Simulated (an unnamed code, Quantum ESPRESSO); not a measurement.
# KMgH3 (Pm-3m): potentials for phonons, part 3 of 4

Wanted: the same phonon run on KMgH3 (Pm-3m) at several levels.

Quantum ESPRESSO 7.5; DFT LDA, scalar-relativistic, plane waves, GBRV ultrasoft pseudopotentials.

So far, mean static dielectric tensor (ions relaxed, fixed cell): step 6 (modes with the sum rule) 8.89.

## (8) Relaxation, LDA, PseudoDojo NC

Each level has its own equilibrium cell, and frequencies belong to that cell.

The potential files change with the level, under the same file names as before.

This step: DFT LDA, scalar-relativistic, plane waves, PseudoDojo norm-conserving pseudopotentials (Quantum ESPRESSO 7.5).

Input file relax.in:

```
&CONTROL
  calculation   = 'vc-relax'
  prefix        = 'x'
  outdir        = './tmp'
  pseudo_dir    = './pseudo'
  tprnfor       = .true.
  tstress       = .true.
  forc_conv_thr = 2.0d-05
  etot_conv_thr = 1.0d-07
  nstep         = 40
/
&SYSTEM
  ibrav       = 1
  celldm(1)   = 7.38835864
  nat         = 5
  ntyp        = 3
  ecutwfc     = 76.0
  occupations = 'fixed'
  nbnd        = 13
/
&ELECTRONS
  conv_thr         = 1.0d-11
  mixing_beta      = 0.7
  electron_maxstep = 100
/
&IONS
/
&CELL
  press_conv_thr = 0.1
/
ATOMIC_SPECIES
 K      39.0983  K.upf
 Mg     24.3050  Mg.upf
 H       1.0080  H.upf
ATOMIC_POSITIONS crystal
 K      0.000000000   0.000000000   0.000000000
 Mg     0.500000000   0.500000000   0.500000000
 H      0.000000000   0.500000000   0.500000000
 H      0.500000000   0.000000000   0.500000000
 H      0.500000000   0.500000000   0.000000000
K_POINTS automatic
 6 6 6 0 0 0
```

The run is started by

```console
$ OMP_NUM_THREADS=1 mpirun -n 4 pw.x -nk 4 -in relax.in > relax.out
```

Log:

```text
[banners, grids, parts of the stress and lines that vanish by symmetry left out]
[banner, memory and clock lines left out]
Program PWSCF v.7.5

[...]
kinetic-energy cutoff     =      76.0000  Ry
     charge density cutoff     =     304.0000  Ry
     scf convergence threshold =      1.0E-11
[...]
energy convergence thresh.=      1.0E-07
     force convergence thresh. =      2.0E-05
     press convergence thresh. =      1.0E-01
     Exchange-correlation= SLA  PW   NOGX NOGC
                           (   1   4   0   0   0   0   0)
[...]
48 Sym. Ops., with inversion, found
[...]
number of k points=    20
[...]
End of self-consistent calculation
[...]
highest occupied, lowest unoccupied level (ev):     3.6556    5.9946
!    total energy              =    -181.96267123 Ry
[...]
convergence has been achieved in   8 iterations
[...]
number of k points=    20
[...]
c_bands:  1 eigenvalues not converged
     c_bands:  2 eigenvalues not converged
     c_bands:  1 eigenvalues not converged
     c_bands:  1 eigenvalues not converged
[...]
End of self-consistent calculation
[...]
highest occupied, lowest unoccupied level (ev):     3.6866    6.0397
!    total energy              =    -181.96265241 Ry
[...]
convergence has been achieved in  10 iterations
[...]
atom    1 type  1   force =     0.00000000    0.00000000    0.00000000
     atom    2 type  2   force =     0.00000000    0.00000000    0.00000000
     atom    3 type  3   force =     0.00000000    0.00000000    0.00000000
     atom    4 type  3   force =     0.00000000    0.00000000    0.00000000
     atom    5 type  3   force =     0.00000000    0.00000000    0.00000000
     Total force =     0.000000     Total SCF correction =     0.000000
[...]
total   stress  (Ry/bohr**3)                   (kbar)     P=       -0.17
[...]
XML data file, charge density, pseudopotentials, collected wavefunctions
```

Relaxation path:

| step | energy less that of the first step (eV) | largest force (eV/Å) | pressure (GPa) | volume (Å³) |
| --- | --- | --- | --- | --- |
| 1 | 0.0000 | 0.0000 | -0.18 | 59.77 |
| 2 | -0.0001 | 0.0000 | -0.14 | 59.71 |
| 3 | -0.0001 | 0.0000 | -0.08 | 59.62 |
| 4 | -0.0001 | 0.0000 | 0.00 | 59.53 |
| 5 | -0.0001 | 0.0000 | 0.00 | 59.53 |
| 6 | 0.0003 | 0.0000 | -0.02 | 59.53 |

| conventional cell, symmetrised | before | after | change |
| --- | --- | --- | --- |
| a (Å) | 3.910 | 3.905 | -0.1 % |
| b (Å) | 3.910 | 3.905 | -0.1 % |
| c (Å) | 3.910 | 3.905 | -0.1 % |
| volume (Å³/atom) | 11.95 | 11.91 | -0.4 % |

The relaxed structure:

```
CELL_PARAMETERS angstrom
3.90453 0.00000 0.00000
0.00000 3.90453 0.00000
0.00000 0.00000 3.90453
ATOMIC_POSITIONS crystal
K 0.00000 0.00000 0.00000
Mg 0.50000 0.50000 0.50000
H 0.00000 0.50000 0.50000
H 0.50000 0.00000 0.50000
H 0.50000 0.50000 0.00000
```

This step gave:

| Quantity | Value |
| --- | --- |
| volume per atom | 11.91 Å³ |
| pressure | -0.017 GPa |
| gap on the k-mesh | 2.353 eV |

The volume changes by -0.4 % from the cell with which this run began.

## (9) Ground state, LDA, PseudoDojo NC

Input file scf.in:

```
&CONTROL
  calculation = 'scf'
  prefix      = 'x'
  outdir      = './tmp'
  pseudo_dir  = './pseudo'
  tprnfor     = .true.
  tstress     = .true.
/
&SYSTEM
  ibrav       = 1
  celldm(1)   = 7.37849105
  nat         = 5
  ntyp        = 3
  ecutwfc     = 76.0
  occupations = 'fixed'
  nbnd        = 13
/
&ELECTRONS
  conv_thr         = 1.0d-12
  mixing_beta      = 0.7
  electron_maxstep = 100
/
ATOMIC_SPECIES
 K      39.0983  K.upf
 Mg     24.3050  Mg.upf
 H       1.0080  H.upf
ATOMIC_POSITIONS crystal
 K      0.000000000   0.000000000   0.000000000
 Mg     0.500000000   0.500000000   0.500000000
 H      0.000000000   0.500000000   0.500000000
 H      0.500000000   0.000000000   0.500000000
 H      0.500000000   0.500000000   0.000000000
K_POINTS automatic
 6 6 6 0 0 0
```

The run is started by

```console
$ OMP_NUM_THREADS=1 mpirun -n 4 pw.x -nk 4 -in scf.in > scf.out
```

Log:

```text
[banners, grids, parts of the stress and lines that vanish by symmetry left out]
[banner, memory and clock lines left out]
Program PWSCF v.7.5

[...]
kinetic-energy cutoff     =      76.0000  Ry
     charge density cutoff     =     304.0000  Ry
     scf convergence threshold =      1.0E-12
[...]
Exchange-correlation= SLA  PW   NOGX NOGC
                           (   1   4   0   0   0   0   0)
[...]
48 Sym. Ops., with inversion, found
[...]
number of k points=    20
[...]
End of self-consistent calculation
[...]
highest occupied, lowest unoccupied level (ev):     3.6866    6.0397
!    total energy              =    -181.96265241 Ry
[...]
convergence has been achieved in  10 iterations
[...]
atom    1 type  1   force =     0.00000000    0.00000000    0.00000000
     atom    2 type  2   force =     0.00000000    0.00000000    0.00000000
     atom    3 type  3   force =     0.00000000    0.00000000    0.00000000
     atom    4 type  3   force =     0.00000000    0.00000000    0.00000000
     atom    5 type  3   force =     0.00000000    0.00000000    0.00000000
     Total force =     0.000000     Total SCF correction =     0.000000
[...]
total   stress  (Ry/bohr**3)                   (kbar)     P=       -0.17
[...]
XML data file, charge density, pseudopotentials, collected wavefunctions
```

## (10) Zone-centre response, LDA, PseudoDojo NC

It starts from a fresh copy of the ground state of step 9.

Input file ph.in:

```
phonons
&INPUTPH
  prefix = 'x'
  outdir = './tmp'
  fildyn = 'g.dyn'
  tr2_ph = 1.0d-18
  epsil  = .true.
/
0.000000000 0.000000000 0.000000000
```

The run is started by

```console
$ OMP_NUM_THREADS=1 mpirun -n 4 ph.x -nk 4 -in ph.in > ph.out
```

Log:

```text
[banners, grids, parts of the stress and lines that vanish by symmetry left out]
[banner, memory and clock lines left out]
Program PHONON v.7.5

[...]
Exchange-correlation= PW
                           (   1   4   0   0   0   0   0)
[...]
kinetic-energy cut-off    =      76.0000  Ry
     charge density cut-off    =     304.0000  Ry
     convergence threshold     =      1.0E-18
[...]
Exchange-correlation= PW
                           (   1   4   0   0   0   0   0)
[...]
q = (   0.0000000   0.0000000   0.0000000 )
     49 Sym.Ops. (with q -> -q+G )
     G cutoff =  419.2267  (  36041 G-vectors)     FFT grid: ( 45, 45, 45)
     number of k points=    20
[...]
Mode symmetry, O_h (m-3m)  point group:
[...]
Dielectric constant
[...]
End of electric fields calculation
          Dielectric constant in cartesian axis
          (       3.813368724       0.000000000       0.000000000 )
[...]
freq (    2) =      -0.319165 [THz] =     -10.646210 [cm-1]
     freq (    3) =      -0.319165 [THz] =     -10.646210 [cm-1]
     freq (    4) =       5.930851 [THz] =     197.831900 [cm-1]
     freq (    5) =       5.930851 [THz] =     197.831900 [cm-1]
     freq (    6) =       5.930851 [THz] =     197.831900 [cm-1]
     freq (    7) =      17.939123 [THz] =     598.384717 [cm-1]
     freq (    8) =      17.939123 [THz] =     598.384717 [cm-1]
     freq (    9) =      17.939123 [THz] =     598.384717 [cm-1]
     freq (   10) =      19.183488 [THz] =     639.892283 [cm-1]
     freq (   11) =      19.183488 [THz] =     639.892283 [cm-1]
     freq (   12) =      19.183488 [THz] =     639.892283 [cm-1]
     freq (   13) =      38.493896 [THz] =    1284.018151 [cm-1]
     freq (   14) =      38.493896 [THz] =    1284.018151 [cm-1]
     freq (   15) =      38.493896 [THz] =    1284.018151 [cm-1]
[...]
Mode symmetry, O_h (m-3m)  point group:
     freq (   1-   3) =        -10.6  [cm-1]   --> T_1u G_15  G_4- I
     freq (   4-   6) =        197.8  [cm-1]   --> T_1u G_15  G_4- I
     freq (   7-   9) =        598.4  [cm-1]   --> T_1u G_15  G_4- I
     freq (  10-  12) =        639.9  [cm-1]   --> T_2u G_25  G_5-
     freq (  13-  15) =       1284.0  [cm-1]   --> T_1u G_15  G_4- I
```

Numbers from this step:

```yaml
miss_of_the_charge_sum_rule: 8.00e-5 e
largest_acoustic_frequency_at_the_zone_centre_before_the_sum_rule: -10.65 cm⁻¹
highest_optical_zone_centre_mode_no_lo_to_term: 1284 cm⁻¹
lowest_optical_zone_centre_mode: 197.8 cm⁻¹
mean_high_frequency_dielectric_constant: 3.813
largest_born_charge_in_size_third_of_the_trace: 1.836 e
```

Optical modes; normalised displacements of the dynamical-matrix file. The modes at Γ (shares of kinetic energy by element, %):

| mode | frequency (cm⁻¹) | symmetry | K % | Mg % | H % |
| --- | --- | --- | --- | --- | --- |
| 1 | 197.8 | T1u | 41 | 56 | 2 |
| 2 | 197.8 | T1u | 41 | 56 | 2 |
| 3 | 197.8 | T1u | 41 | 56 | 2 |
| 4 | 598.4 | T1u | 0 | 5 | 94 |
| 5 | 598.4 | T1u | 0 | 5 | 94 |
| 6 | 598.4 | T1u | 0 | 5 | 94 |
| 7 | 639.9 | T2u | 0 | 0 | 100 |
| 8 | 639.9 | T2u | 0 | 0 | 100 |
| 9 | 639.9 | T2u | 0 | 0 | 100 |
| 10 | 1284.0 | T1u | 0 | 1 | 99 |
| 11 | 1284.0 | T1u | 0 | 1 | 99 |
| 12 | 1284.0 | T1u | 0 | 1 | 99 |

The acoustic modes at Γ come out as far as 10.7 cm⁻¹ from zero, where they should vanish, a sizeable error of basis and grid; the Born charges miss their sum rule by 8.0e-5 e, which is good.

## (11) Zone-centre analysis, LDA, PseudoDojo NC

Input file dynmat.in:

```
&INPUT
  fildyn = 'g.dyn'
  asr    = 'simple'
  lperm  = .true.
/
```

The run is started by

```console
$ dynmat.x -in dynmat.in > dynmat.out
```

Log:

```text
[banners, grids, parts of the stress and lines that vanish by symmetry left out]
[banner, memory and clock lines left out]
Program DYNMAT v.7.5

     Reading Dynamical Matrix from file g.dyn
     ...Force constants read
     ...epsilon and Z* read
     A direction for q was not specified:TO-LO splitting will be absent

     Polarizability (A^3 units)
     multiply by 0.516052 for Clausius-Mossotti correction
        13.326707    0.000000    0.000000
         0.000000   13.326707    0.000000
[...]
IR activities are in (D/A)^2/amu units

# mode   [cm-1]    [THz]      IR
    1     -0.00   -0.0000    0.0000
    2     -0.00   -0.0000    0.0000
[...]
14   1283.95   38.4918   19.2326
   15   1283.95   38.4918   19.2326

Electronic dielectric permittivity tensor (relative, adimensional)
[...]
... with zone-center polar mode contributions
[...]
0.000000    8.910536   -0.000000
        -0.000000   -0.000000    8.910536

[end of the log left out, with the tail of the file of modes that dynmat.x writes under the same name]
```

Read from the output:

* lowest optical zone-centre mode: 198.3 cm⁻¹
* mean static dielectric constant: 8.911

Zone-centre frequencies as printed; negative means imaginary. Modes:

| mode | frequency (cm⁻¹) |
| --- | --- |
| 1 | 0 |
| 2 | 0 |
| 3 | 0 |
| 4 | 198.3 |
| 5 | 198.3 |
| 6 | 198.3 |
| 7 | 598.4 |
| 8 | 598.4 |
| 9 | 598.4 |
| 10 | 639.9 |
| 11 | 639.9 |
| 12 | 639.9 |
| 13 | 1284 |
| 14 | 1284 |
| 15 | 1284 |

With LDA and PseudoDojo NC the highest optical mode lies at 1284 cm⁻¹, +0.6 % from the first level, in a cell 0.4 % smaller.

## (12) The ladder

Simple sum rule. Levels:

| functional | potentials | ecutwfc (Ry) | volume (Å³/atom) | pressure (GPa) | gap (eV) | mode 4 (cm⁻¹) | mode 5 (cm⁻¹) | mode 6 (cm⁻¹) | mode 7 (cm⁻¹) | mode 8 (cm⁻¹) | mode 9 (cm⁻¹) | mode 10 (cm⁻¹) | mode 11 (cm⁻¹) | mode 12 (cm⁻¹) | mode 13 (cm⁻¹) | mode 14 (cm⁻¹) | mode 15 (cm⁻¹) | mean ε∞ |
| --- | --- | --- | --- | --- | --- | --- | --- | --- | --- | --- | --- | --- | --- | --- | --- | --- | --- | --- |
| LDA | GBRV ultrasoft | 45 | 11.95 | -0.12 | 2.347 | 197.3 | 197.3 | 197.3 | 598 | 598 | 598 | 639.5 | 639.5 | 639.5 | 1276 | 1276 | 1276 | 3.808 |
| LDA | PseudoDojo norm-conserving | 76 | 11.9 | -0.02 | 2.353 | 198.3 | 198.3 | 198.3 | 598.4 | 598.4 | 598.4 | 639.9 | 639.9 | 639.9 | 1284 | 1284 | 1284 | 3.813 |

(Part 3 of 4 ends here.)

[Host names and launcher messages were left out of these logs when they were recorded.]

[Logs are printed without paths, hosts, clocks, repeated set-up lines and the standing remarks that a program may print on its own settings, such as how far it seeks lower states.]

[Hosts, paths, dates, database ids (printed as entryN), source tags and the programs' standing remarks are cut or masked in the printed files.]
